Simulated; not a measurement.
**MoSe2 (model structure): what the settings do to the optical spectrum**

How far do the settings move the optical read-outs of MoSe2 (model structure)? The structure is a model built here, which may or may not match a known phase.

Calculated with an electronic-structure code; DFT, PBE, plane-wave PAW, default files, scalar-relativistic, independent-particle optical response without local fields.

This is a report of a sequence of runs, with most program output left out.

## (1) Set-up

The cell holds 3 atoms: 1 Mo and 2 Se. Cell: a = 3.406 Å, b = 3.406 Å, c = 30.369 Å, α = 90.0°, β = 90.0°, γ = 60.0°. All S replaced by Se in a single layer of MoS2. Vacuum lies along c. The height across the vacuum is the one that the program set for its solve, not the one typed.

Structure file:

```cif
data_structure
_symmetry_space_group_name_H-M 'P 1'
_symmetry_Int_Tables_number 1
_cell_length_a 3.4062
_cell_length_b 3.4062
_cell_length_c 30.3686
_cell_angle_alpha 90.000
_cell_angle_beta 90.000
_cell_angle_gamma 60.000
_cell_volume 305.14
loop_
_atom_site_label
_atom_site_type_symbol
_atom_site_fract_x
_atom_site_fract_y
_atom_site_fract_z
_atom_site_occupancy
Mo1 Mo 0.33333 0.33333 0.31377 1
Se2 Se 0.00000 0.00000 0.25970 1
Se3 Se 0.66667 0.66667 0.36784 1
```

## (2) Relaxation

Spectra hang on bond lengths, so the cell is first brought to its minimum.

This step: DFT, PBE, plane-wave PAW, default files, scalar-relativistic, relaxation.

input.yaml

```yaml
crystal:
  lattice:
    - [3.40621154, 0.0, 0.0]
    - [1.70310577, 2.94986573, 0.0]
    - [0.0, 0.0, 19.05749833]
  atoms:
    - { symbol: Mo, position: [0.33333333, 0.33333333, 0.5] }
    - { symbol: Se, position: [0.0, 0.0, 0.41383205] }
    - { symbol: Se, position: [0.66666667, 0.66666667, 0.58616795] }
  periodic: [true, true, false]
kpoints:
  mp_grid: { grid: [9, 9, 1] }
scf:
  occupations: { method: fermi_dirac, width: 0.05 }
hamiltonian:
  xc: pbe
  pseudopotentials: { kind: paw }
output:
  forces: true
  stress: true
relax:
  f_tol: 0.02
  max_steps: 50
  cell: {}
```

Started as:

```console
> dft run input.yaml --threads 4 --pin off --max-ram 8192MiB --backend cpu --events-out ev --progress --plain --runs-dir out
```

Run time: 13 s. Hardware: 4 threads of Intel Xeon Platinum 8488C (Sapphire Rapids), shared host; peak memory 0.78 GiB; 25 s of CPU time.

With the open boundary the program solves in a cell lengthened to 30.4 Å along the normal; volumes below are of that cell.

Relaxation path:

```csv
step,energy less that of the first step (eV),largest force component (eV/Å),volume (Å³)
1,0.0000,0.2218,305.14
2,-0.0623,0.2936,287.20
3,-0.0703,0.0247,284.35
4,-0.0704,0.0023,284.39
5*,-0.0698,0.0025,284.39
```

Relaxation steps marked * repeat the geometry before them on a plane-wave basis chosen anew for their cell, so energy and pressure can jump there.

Forces are held to the 12 operations that the run works with; a distortion that breaks them can't arise in this run.

```csv
cell as run,before,after,change
a (Å),3.406,3.288,-3.5 %
b (Å),3.406,3.288,-3.5 %
```

The atoms that moved most (Å, along periodic axes as changes of fractional coordinates times the final cell, across vacuum about the mean position):

```csv
atom,dx,dy,dz,length
Se2,0.000,0.000,-0.075,0.075
Se3,0.000,0.000,0.075,0.075
```

Final coordinates:

```
Mo Se
1.0
     3.28837    0.00000    0.00000
     1.64418    2.84781    0.00000
     0.00000    0.00000   30.36858
Mo Se
1 2
Direct
  0.33333 0.33333 0.31377
  0.00000 0.00000 0.25722
  0.66667 0.66667 0.37032
```

The relaxation ends with a largest force component of 0.0025 eV/Å.

## (3) Spectrum

The spectrum is a sum over vertical transitions between filled and empty bands at the fixed density, so many empty bands are needed.

This step: DFT, PBE, plane-wave PAW, default files, scalar-relativistic, independent-particle optical response without local fields.

input.yaml

```yaml
crystal:
  lattice:
    - [3.28836834, 0.0, 0.0]
    - [1.64418417, 2.8478105194, 0.0]
    - [0.0, 0.0, 18.43]
  atoms:
    - { symbol: Mo, position: [0.3333333333, 0.3333333333, 0.5] }
    - { symbol: Se, position: [0.0, 0.0, 0.4068212833] }
    - { symbol: Se, position: [0.6666666667, 0.6666666667, 0.5931787167] }
kpoints:
  mp_grid: { grid: [12, 12, 1] }
scf:
  occupations: { method: fermi_dirac, width: 0.05 }
hamiltonian:
  xc: pbe
  pseudopotentials: { kind: paw }
output:
  optics:
    e_range: [0, 10]
    de: 0.05
    sigma: 0.1
    drude_damping: 0.03
    nscf_kmesh: { grid: [24, 24, 1] }
    bands: { spectra_wanted_up_to: 10 }
```

Wall time 34 s (4 threads); peak memory 1.7 GiB.

Numbers from this step:

```
strongest absorbance peak                           : 5.092 eV
peak absorbance                                     : 18.89 %
bands summed                                        : 51
spectra valid up to                                 : 14.60 eV
program's estimate of the k-sum error in Im epsilon : 0.09 %
electrons in the f-sum                              : 21.02
```

The absorbance of the free sheet, E ∥ x or y has structure finer than the step of the table below, so its rows give means over 0.25 eV, whole bins alone (the curve runs from 0.3 to 10 eV). Peaks (eV: height): 1.400: 15.3, 1.750: 16.5, 3.650: 14.0, 4.150: 18.1, 5.100: 18.9, 6.700: 15.2, 8.750: 13.0.

Table of absorbance of the free sheet, E ∥ x or y by photon energy; means over each step:

photon energy (eV), absorbance of the free sheet, E ∥ x or y (%) and a bar from the least value:
```
     0.50        3.6 
     0.75        3.8 
     1.00        4.5 ##
     1.25       10.3 ###############
     1.50       14.1 #######################
     1.75       15.4 ##########################
     2.00       12.8 ####################
     2.25        8.8 ###########
     2.50        5.0 ###
     2.75        6.5 ######
     3.00        9.1 ############
     3.25       10.1 ##############
     3.50       11.1 #################
     3.75       12.4 ###################
     4.00       13.9 #######################
     4.25       17.1 ##############################
     4.50       12.8 ####################
     4.75       12.9 #####################
     5.00       16.7 #############################
     5.25       15.3 ##########################
     5.50       12.7 ####################
     5.75       10.6 ################
     6.00        8.9 ############
     6.25        8.9 ############
     6.50        9.1 ############
     6.75       12.8 ####################
     7.00        6.9 #######
     7.25        6.5 ######
     7.50        6.8 #######
     7.75        4.7 ##
     8.00        5.6 ####
     8.25       10.2 ###############
     8.50       11.0 ################
     8.75       12.6 ####################
     9.00       11.5 ##################
     9.25       11.8 ##################
     9.50       10.4 ###############
     9.75       13.0 #####################
```

## (4) Line width, 0.3 eV

The broadening is typed; it stands in for lifetimes and for the finite mesh, and it sets peak heights.

input.yaml, as its differences from that of step 3:

```diff
@@ -20,3 +20,3 @@
     de: 0.05
-    sigma: 0.1
+    sigma: 0.3
     drude_damping: 0.03
```

Elapsed: 32 s, on 4 threads; peak memory 1.7 GiB; 2 min of CPU time.

Read-outs, printed or worked out from the files:

```
bands summed                                        : 53
spectra valid up to                                 : 14.95 eV
program's estimate of the k-sum error in Im epsilon : 0.03 %
electrons in the f-sum                              : 21.20
```

The absorbance of the free sheet has structure finer than the step of the table below, so its rows give means over 0.5 eV, whole bins alone (the curve runs from 0.3 to 10 eV). Peaks (eV: height): base run 1.40: 15.3, 1.75: 16.5, 3.65: 14.0, 4.15: 18.1, 5.10: 18.9, 6.70: 15.2, 8.75: 13.0; line width, 0.3 eV 1.70: 14.5, 4.20: 15.6, 5.10: 15.8, 6.70: 10.8.

The runs together. Table of absorbance of the free sheet by photon energy; means over each step:

```csv
photon energy (eV),base run (%),"line width, 0.3 eV (%)"
1.0,5.07,6.05
1.5,14.2,13.1
2.0,12.8,12.5
2.5,5.67,7.03
3.0,8.96,8.58
3.5,11.5,11.2
4.0,14.2,14.2
4.5,13.6,14.2
5.0,15.9,15.2
5.5,12.6,13.0
6.0,9.07,9.55
6.5,10.5,10.0
7.0,7.65,8.44
7.5,6.52,6.26
8.0,6.30,6.84
8.5,11.3,11.0
9.0,11.9,11.8
9.5,11.1,11.8
```

## (5) Outcome

- strongest absorbance peak: 5.09 eV
- peak absorbance: 18.9 %

What this shows: In the base run the highest peak of the absorbance, the carriers’ rise at the lowest energies apart, is 18.9 % of normally incident light, at 5.09 eV (E ∥ x, up to 10 eV). The carriers' damping of 0.03 eV is typed, not computed; it shapes the response at the lowest energies. The run has no spin polarisation; magnetic order or correlation, untested here, could change the spectrum. In the base run the cell is 18.4 Å high, and the in-plane polarisability is (ε − 1) times that height over 4π; a run in another cell uses its own height. The Fermi-Dirac width of 0.05 eV acts as an electron temperature of 580 K in the carriers' term.

[Logs are printed without paths, hosts, clocks, repeated set-up lines and the standing remarks that a program may print on its own settings, such as how far it seeks lower states.]

[Hosts, paths, dates, database ids (printed as entryN), source tags and the programs' standing remarks are cut or masked in the printed files.]
